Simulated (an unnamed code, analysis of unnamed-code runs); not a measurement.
# The hydrogen interstitial H_i (4-fold void) in YPO4 (I4_1/amd) at charge 0, part 2 of 2

How does the lattice of YPO4 (I4_1/amd) respond to H_i (4-fold void) at charge 0, and which states lie at the filling edge? The model is a cell of 48 host atoms with 1 H put in.

unnamed code; plane-wave PAW DFT, LDA; relaxation and single points of a defect supercell.

So far: Starting point; Relaxing the atoms, LDA.

### Step 3. Single point

Level of this step: plane-wave PAW DFT, LDA; single point of a neutral defect supercell on the structure relaxed with LDA (unnamed code).

This run also reports how far each state near the gap is spread, and the spin density at the nuclei.

File q0_M1.point/input.yaml:

```yaml
crystal:
  checkpoint: "../q0_M1.relax_smeared.run"
  host: checkpoint
basis:
  ecutwfc: 420
  xc_grid: 2
hamiltonian:
  xc: lda
kpoints:
  mp_grid: { grid: [1, 1, 1] }
magnetization:
  spin_polarized: true
  initial_magnetization: 1
  spin_locking: { lock_magnetization: hard }
scf:
  occupations: { method: fermi_dirac, width: 0.01 }
  max_iter: 80
output:
  forces: true
  eigenvalues: true
  charged_corrections:
    epsilon: [3.21, 3.21, 3.63]
    static_epsilon: [8.66, 8.66, 9.87]
    defect_position: [0.839241, 0.285759, 0.910759]
  eigenstates: { localisation: true }
  populations: true
  efg: {}
checkpoint:
  write: "../q0_M1.point.run"
  compress: false
  write_wavefunctions: false
  write_every: 100000
```

On the command line:

```
dft run input.yaml --threads 4 --pin off --max-ram 7536MiB --backend cpu --events-out ev --progress --plain --runs-dir out
```

Numbers of over 12 decimals in the logs are rounded to 6 here.

The program printed:

```text
[...]
crystal.checkpoint: the structure is that of <dir>, a `relax` run, at its step 7: its result, under lda at a charge of 0 e; 49 atoms read, 1 with a starting moment; this run starts in the magnetic order that was found there; [...]
Y: output.efg is read without spin–orbit coupling, which moves field gradients at and beside such atoms by some per cent and up to a factor of two; PAW files take it under magnetization.noncollinear and magnetization.spin_orbit
[...]
Crystal: 49 atoms, lattice volume = 553.251 Å³
Basis set: ecut = 420 eV, 10759 PW (Γ), exchange–correlation on 128×128×144 points (8 copies of the dense FFT grid, shifted against one another)
Bands: 210, of which v1, the nominal top of the filled ones, is band 161 counted from 1 (160 counted from 0)
Symmetry: 1 space group operations
[...]
k-points: 1
[...]
Starting moments: Σ|m| = 1 μB on 1 of 49 sites
[...]
SCF iter   1: F=—  HF=-53644.977701 eV  |F-HF|=—  |Δ(HF+E_count)|=         —  Δρ=4.42e-2 (↑4.42e-2 ↓4.34e-2)  dr2=6.14e1  dr2_m=4.05e-2  M=1.000 μB ∫|m|=1.008 μB  β_m=0.30  ethr=3.10e-3  ⟨swp⟩=6.0  Hψ=1697  notcnv=0  defer=25
[...]
SCF iter  11: F=-53624.243828 eV  HF=-53624.243828 eV  |F-HF|=1.16e-8  |Δ(HF+E_count)|=   3.50e-8  Δρ=1.13e-6 (↑1.13e-6 ↓1.13e-6)  dr2=2.32e-8  dr2_m=3.90e-12  M=1.000 μB ∫|m|=1.032 μB  ethr=3.12e-11  ⟨swp⟩=18.0  Hψ=3205  notcnv=0
SCF 1 converged in 11 iterations: F = -53624.243828 eV  dr2 = 2.32e-8
[...]
SCF converged after 11 iterations
Stability checked in part: among states of this total moment the steps that led to this state did not find it unstable. No probe was made; neither looks for a lower state of another moment (fixed_total_moment; see scf.lower_state_search)
Magnetization: 1.0000 μB (161.0000 up, 160.0000 down)
Absolute magnetization: 1.0331 μB (∫|ρ↑−ρ↓|, with the PAW one-centre terms)
[...]
Per-site moments (μB) at R_I (Å): [(0.00772762, 0.934793), (0.000125559, 0.931638), (0.00011256, 0.933438), [... 46 left out ...]
Free energy (F): -53624.243828 eV
[...]
Internal energy: -53624.243828 eV  (E = F + TS)
E sigma→0 (E₀):  -53624.243828 eV
Fermi energy:    9.836033 (↑ 11.004328, ↓ 8.755076) eV
[...]
--- Forces (eV/Å), atoms counted from 1 ---
  atom   1  Y     -0.00027174     0.00152396    -0.00183796
  atom   2  Y      0.00136900     0.00058113     0.00036755
  [... 5 atoms left out ...]
  atom   8  Y     -0.00081637    -0.00020845     0.00034645
  [... 6 atoms left out ...]
  atom  15  P      0.00746591    -0.00399935    -0.00423285
  [... 1 atom left out ...]
  atom  17  O     -0.00271931     0.00160186     0.00047891
  [... 10 atoms left out ...]
  atom  28  O      0.00026591    -0.00224401     0.00199636
  [... 2 atoms left out ...]
  atom  31  O     -0.00309113    -0.00204755     0.00353485
  [... 3 atoms left out ...]
  atom  35  O     -0.00239130     0.00310399     0.00122757
  [... 4 atoms left out ...]
  atom  40  O     -0.00165835    -0.00341101     0.00037268
  [... 3 atoms left out ...]
  atom  44  O     -0.00164018     0.00241775    -0.00223928
  [... 4 atoms left out ...]
  atom  49  H     -0.00285600     0.00103610     0.00032468
  max |Σ_I F_I| component: 4.32e-5 eV/Å
--- PAW observables at the nuclei: V_zz in 10²¹ V/m², potentials from the cell's mean, atoms counted from 1 ---
  atom   1  Y  V_zz =    -1.992190   η = 0.8999   by run symmetry: allowed
            electrostatic potential = -5715.346376 V   contact ρ = 441922.377782 e/Å³   contact ρ_s (e/Å³): all electrons +0.085499, valence +0.086999
  [... 12 lines on atoms farther from the defect left out ...]
  atom   8  Y  V_zz =    -1.998679   η = 0.9452   by run symmetry: allowed
[...]
atom  15  P  V_zz =    -0.791713   η = 0.5366   by run symmetry: allowed
[...]
atom  17  O  V_zz =    +8.129991   η = 0.1029   by run symmetry: allowed
[...]
atom  28  O  V_zz =    +7.863288   η = 0.1007   by run symmetry: allowed
[...]
atom  31  O  V_zz =    +8.249422   η = 0.1609   by run symmetry: allowed
[...]
atom  35  O  V_zz =    +7.863623   η = 0.1057   by run symmetry: allowed
[...]
atom  40  O  V_zz =    +8.119066   η = 0.1004   by run symmetry: allowed
[...]
atom  44  O  V_zz =    +8.255369   η = 0.1609   by run symmetry: allowed
[...]
atom  49  H  V_zz =    -0.187004   η = 0.1465   by run symmetry: allowed
[...]
--- Band table (eV) ---
[...]
--- Löwdin populations: 49 sites ---
  site symbol       q [e]    m [muB]
     0      Y      9.8947     0.0414
     1      Y      9.8570     0.0009
  [... 5 atoms left out ...]
     7      Y      9.8919     0.0379
  [... 6 atoms left out ...]
    14      P      2.8547     0.0004
  [... 1 atom left out ...]
    16      O      6.7049     0.0472
  [... 10 atoms left out ...]
    27      O      6.6955     0.0683
  [... 2 atoms left out ...]
    30      O      6.7159     0.0030
  [... 3 atoms left out ...]
    34      O      6.6958     0.0670
  [... 4 atoms left out ...]
    39      O      6.7046     0.0498
  [... 3 atoms left out ...]
    43      O      6.7162     0.0024
  [... 4 atoms left out ...]
    48      H      0.9718     0.6282
  spilling = 0.011140 (of n_electrons = 321.000000)
```

The job ended after 16 s (4 threads of Arm Neoverse V1, shared host; peak memory 1 GiB).

In the SCF lines HF is the Harris–Foulkes energy and dr2 the Hartree energy of the density residual, in eV; the loop may stop once dr2 is under the threshold and the program's other checks hold. Hψ counts applications of the Hamiltonian.

From eigenstates.tsv, first k-point; energies on the run's zero. The participation number counts the atoms that a state is spread over, of 49; bands count from 0.

```csv
spin,band,energy (eV),occupation,participation,largest share on,share
down,154,6.309,1.00,24.8,O30,0.07
down,155,6.329,1.00,17.6,O42,0.09
down,156,6.345,1.00,14.9,O20,0.13
down,157,6.378,1.00,17.0,O22,0.09
down,158,6.389,1.00,17.9,O19,0.09
down,159,6.840,1.00,32.9,O41,0.04
down,160,10.670,0.00,3.4,H49,0.52
down,161,13.050,0.00,14.7,Y8,0.14
down,162,13.072,0.00,8.7,Y7,0.24
down,163,13.073,0.00,8.5,Y4,0.24
down,164,13.137,0.00,35.8,Y1,0.07
up,155,6.306,1.00,19.6,O23,0.08
up,156,6.336,1.00,14.9,O20,0.12
up,157,6.363,1.00,16.4,O22,0.11
up,158,6.368,1.00,15.3,O19,0.14
up,159,6.822,1.00,32.3,O41,0.04
up,160,9.002,1.00,3.5,H49,0.50
up,161,13.007,0.00,13.8,Y8,0.15
up,162,13.068,0.00,13.1,Y7,0.16
up,163,13.070,0.00,13.6,Y4,0.16
up,164,13.125,0.00,34.9,Y1,0.07
up,165,13.184,0.00,13.9,Y3,0.17
```

Under LDA at the zone centre alone, the highest filled state is spin up, spread over 3 of 49 atoms, and the lowest empty one, 1.67 eV above it, is spin down, spread over 3 of 49 atoms.

Löwdin populations of the atoms near the centre, and their excess over far atoms of the same element, which can also hold differences between inequivalent host sites (the log counts sites from 0):

```csv
atom,distance from the centre (Å),electrons,excess
H49,0.18,0.972,-
O17,2.03,6.705,-0.004
O40,2.04,6.705,-0.004
O35,2.06,6.696,-0.013
O28,2.06,6.695,-0.013
Y1,2.28,9.895,0.036
Y8,2.28,9.892,0.033
O44,2.68,6.716,0.008
```

The largest moments in the atoms' spheres: H49 0.52, O28 0.06, O35 0.06, O40 0.04, O17 0.04, Y1 0.01 μB.

Isotropic hyperfine couplings from the contact spin densities (Fermi contact term with core polarisation, no dipolar part), the largest:

```csv
atom,isotope,distance from the centre (Å),contact spin density (e/Å³),A (MHz)
H49,1H,0.18,1.77,1172.3
O28,17O,2.06,0.578,-51.9
O35,17O,2.06,0.569,-51.2
O40,17O,2.04,0.491,-44.1
O17,17O,2.03,0.473,-42.5
P14,31P,3.15,0.0312,8.4
P11,31P,3.16,0.0288,7.7
P15,31P,2.82,-0.0260,-7.0
P12,31P,2.82,-0.0259,-7.0
O37,17O,4.00,0.0443,-4.0
```

### Step 4. Another attempt

The same state is set up once more, with less care.

File q0_M1.try0/input.yaml:

```yaml
crystal:
  lattice:
    - [0.0, 6.81200322, 5.96132021]
    - [6.81200322, 0.0, 5.96132021]
    - [6.81200322, 6.81200322, 0.0]
  atoms:
    - { symbol: "Y", position: [-0.00033102, 0.00140998, -0.0022254] }
    - { symbol: "Y", position: [0.25095521, 0.24890588, 0.25038583] }
    - { symbol: "Y", position: [0.50039463, 0.50112896, 0.49973775] }
    - { symbol: "Y", position: [0.74918066, 0.7493441, 0.74984612] }
    - { symbol: "Y", position: [0.12428536, 0.62529302, 0.87425728] }
    - { symbol: "Y", position: [0.3732042, 0.87456214, 0.12613447] }
    - { symbol: "Y", position: [0.62616909, 0.12464653, 0.37475183] }
    - { symbol: "Y", position: [0.87566521, 0.37258787, 0.62634652] }
    - { symbol: P, position: [0.1245031, 0.62407672, 0.37553381] }
    - { symbol: P, position: [0.37500852, 0.87531932, 0.62487507] }
    - { symbol: P, position: [0.62429377, 0.12218405, 0.87239469] }
    - { symbol: P, position: [0.87702592, 0.37390873, 0.12872576] }
    - { symbol: P, position: [-0.00052768, -0.0003886, 0.50047869] }
    - { symbol: P, position: [0.25516017, 0.24757674, 0.74753641] }
    - { symbol: P, position: [0.49513606, 0.50332308, -0.00087042] }
    - { symbol: P, position: [0.75031218, 0.75047848, 0.24923692] }
    - { symbol: O, position: [0.09418932, 0.25144002, 0.73071181] }
    - { symbol: O, position: [0.32433035, 0.50915571, 0.99749095] }
    - { symbol: O, position: [0.58179172, 0.75766241, 0.24156738] }
    - { symbol: O, position: [0.83058179, 0.00610421, 0.49428983] }
    - { symbol: O, position: [0.20682906, 0.88136017, 0.79402217] }
    - { symbol: O, position: [0.45827504, 0.13153752, 0.04232] }
    - { symbol: O, position: [0.70592651, 0.3833719, 0.29425527] }
    - { symbol: O, position: [0.95654918, 0.63010515, 0.54536782] }
    - { symbol: O, position: [0.1324635, 0.4555749, 0.36761337] }
    - { symbol: O, position: [0.38233866, 0.70676114, 0.61733352] }
    - { symbol: O, position: [0.6256455, 0.95594401, 0.86551062] }
    - { symbol: O, position: [0.8925069, 0.19726737, 0.12947436] }
    - { symbol: O, position: [0.00656545, 0.83111246, 0.6694187] }
    - { symbol: O, position: [0.25783405, 0.08079038, 0.91854044] }
    - { symbol: O, position: [0.51147159, 0.33184689, 0.1631264] }
    - { symbol: O, position: [0.75749764, 0.58263532, 0.41860875] }
    - { symbol: O, position: [0.16828752, 0.99196486, 0.33198717] }
    - { symbol: O, position: [0.42671707, 0.24061289, 0.58113315] }
    - { symbol: O, position: [0.65584081, 0.50375224, 0.82271596] }
    - { symbol: O, position: [0.91890411, 0.7423942, 0.0809021] }
    - { symbol: O, position: [0.04355145, 0.37247442, 0.13455174] }
    - { symbol: O, position: [0.29339037, 0.61656097, 0.38280831] }
    - { symbol: O, position: [0.54359574, 0.86907451, 0.63141287] }
    - { symbol: O, position: [0.79861586, 0.10481462, 0.87587433] }
    - { symbol: O, position: [0.11586845, 0.7933461, 0.20760015] }
    - { symbol: O, position: [0.36754356, 0.04419324, 0.45631342] }
    - { symbol: O, position: [0.61736462, 0.29332966, 0.70572024] }
    - { symbol: O, position: [0.86822043, 0.53770667, 0.95711676] }
    - { symbol: O, position: [0.24233431, 0.41739044, 0.75678679] }
    - { symbol: O, position: [0.491138, 0.66894999, 0.0084857] }
    - { symbol: O, position: [0.74229796, 0.92043518, 0.25515667] }
    - { symbol: O, position: [0.99247274, 0.16887803, 0.50630932] }
    - { symbol: H, position: [0.82422586, 0.29707437, 0.92590651] }
  host:
    repeats: [1, 1, 1]
    atoms:
      - { symbol: "Y", position: [0.0, 0.0, 0.0] }
      - { symbol: "Y", position: [0.25, 0.25, 0.25] }
      # ... 46 more atoms of the perfect host
basis:
  ecutwfc: 420
  xc_grid: 2
  ecutrho_ratio: 1
hamiltonian:
  xc: lda
kpoints:
  mp_grid: { grid: [1, 1, 1] }
magnetization:
  spin_polarized: true
  initial_magnetization: 1
  spin_locking: { lock_magnetization: hard }
scf:
  occupations: { method: fermi_dirac, width: 0.01 }
  max_iter: 60
output:
  forces: true
  eigenvalues: true
  charged_corrections:
    epsilon: [3.21, 3.21, 3.63]
    static_epsilon: [8.66, 8.66, 9.87]
    defect_position: [0.839241, 0.285759, 0.910759]
```

The program printed:

```text
[...]
Warning: basis.ecutrho_ratio = 1 (ecutrho = 420 eV) is below the records' recommended 1680 eV
settings of this run that can trade accuracy for cost: basis.ecutrho_ratio < 4. Do not mix this run's numbers with those of runs without the same settings; the input reference describes each key
[...]
Crystal: 49 atoms, lattice volume = 553.251 Å³
Basis set: ecut = 420 eV, 10759 PW (Γ), exchange–correlation on 96×96×100 points (8 copies of the dense FFT grid, shifted against one another)
Bands: 210, of which v1, the nominal top of the filled ones, is band 161 counted from 1 (160 counted from 0)
Symmetry: 1 space group operations
[...]
k-points: 1
[...]
Starting moments: Σ|m| = 1 μB on 49 of 49 sites
[...]
SCF iter   1: F=—  HF=-53505.235002 eV  |F-HF|=—  |Δ(HF+E_count)|=         —  Δρ=4.16e-2 (↑4.16e-2 ↓4.12e-2)  dr2=8.89e1  dr2_m=1.92e-1  M=1.000 μB ∫|m|=1.306 μB  β_m=0.30  ethr=3.10e-3  ⟨swp⟩=6.0  Hψ=1695  notcnv=0  defer=23
[...]
SCF iter  13: F=-53629.513384 eV  HF=-53629.513384 eV  |F-HF|=6.48e-10  |Δ(HF+E_count)|=   9.85e-7  Δρ=3.59e-7 (↑3.49e-7 ↓3.59e-7)  dr2=9.81e-10  dr2_m=3.04e-10  M=1.000 μB ∫|m|=1.222 μB  ethr=1.00e-12  ⟨swp⟩=1.0  Hψ=1361  notcnv=0
SCF 1 converged in 13 iterations: F = -53629.513384 eV  dr2 = 9.81e-10
[...]
SCF converged after 13 iterations
[...]
Magnetization: 1.0000 μB (161.0000 up, 160.0000 down)
Absolute magnetization: 1.2228 μB (∫|ρ↑−ρ↓|, with the PAW one-centre terms)
[...]
Per-site moments (μB) at R_I (Å): [(0.00783296, 0.934793), (0.000127473, 0.931638), (0.000121677, 0.933438), [... 46 left out ...]
Free energy (F): -53629.513384 eV
[...]
Internal energy: -53629.513384 eV  (E = F + TS)
E sigma→0 (E₀):  -53629.513384 eV
Fermi energy:    9.850385 (↑ 11.020115, ↓ 8.759401) eV
[...]
--- Forces (eV/Å), atoms counted from 1 ---
  atom   1  Y     -0.00242503     0.00770066     0.01443961
  atom   2  Y     -0.00134230     0.01286606    -0.00367435
  [... 5 atoms left out ...]
  atom   8  Y     -0.00093580    -0.00553931    -0.01644834
  [... 6 atoms left out ...]
  atom  15  P      0.01184323    -0.01083760    -0.00519589
  [... 1 atom left out ...]
  atom  17  O      0.06900783    -0.07226277     0.01654453
  [... 10 atoms left out ...]
  atom  28  O     -0.02812829    -0.14235924     0.00253040
  [... 2 atoms left out ...]
  atom  31  O     -0.00250742     0.04796359     0.02760590
  [... 3 atoms left out ...]
  atom  35  O     -0.02839801     0.14355193     0.00264045
  [... 4 atoms left out ...]
  atom  40  O      0.08310286     0.07009455    -0.01531805
  [... 3 atoms left out ...]
  atom  44  O     -0.00302233    -0.05406723    -0.02887656
  [... 4 atoms left out ...]
  atom  49  H      0.16742423     0.00074970     0.00354184
  max |Σ_I F_I| component: 6.21e-4 eV/Å
--- Band table (eV) ---
[...]
```

Wall time 15 s (4 threads); peak memory 0.8 GiB.

The run finished. A setting was moved off its sound value on purpose, so it serves as a test and not as the result.

The fault put into the input: a density cutoff under four times the waves'.

What was changed: basis.ecutrho_ratio = 1.

Its energy stands 5.270 eV below that of the sound run.

### Step 5. Summary of results

```json
{"charge": "0", "total moment": "1.00 μB, locked in the input", "energy gained in the first finished relaxation of this state as set up": "0.87 eV, from the start as set up", "largest displacement from the places given at the start": "0.18 Å", "neighbours of H49": "O 1.99, O 1.99, O 2.16, O 2.18, Y 2.38, Y 2.40 Å", "highest filled state at the first k-point": "spin up, spread over 3 of 49 atoms", "lowest empty state at the first k-point": "1.67 eV above it, spin down, spread over 3 of 49 atoms", "largest moment in an atom's sphere": "0.52 μB on H49", "largest contact hyperfine coupling": "1172 MHz (1H, H49)"}
```

What this shows: At charge 0 the cell relaxes by 0.87 eV from its start (a figure that depends in part on that start) in its first finished relaxation; after the last one (LDA) atoms stand up to 0.18 Å from the places given at the start; at the first k-point the highest filled state is spread over 3 of 49 atoms and the lowest empty one lies 1.67 eV above it. The energy fell by 0.872 eV from the randomly displaced start; against the sites as typed, H49 ends farthest off, by 0.18 Å, once the mean shift is taken out. Limits: sampling at the zone centre alone can move energies of charged and open-shell states by tenths of an eV or more in cells of this size; LDA makes the gap too small and tends to spread out bound carriers.

[Logs are printed without paths, hosts, clocks, repeated set-up lines and the standing remarks that a program may print on its own settings, such as how far it seeks lower states.]

[Hosts, paths, dates, database ids (printed as entryN), source tags and the programs' standing remarks are cut or masked in the printed files.]

[A defect's name tells the site on which it was built; relaxed atoms can leave that site.]

[For some hosts the program warned that the k-mesh of the response run may be too coarse for force constants and the static dielectric constant; such warnings are not shown here.]
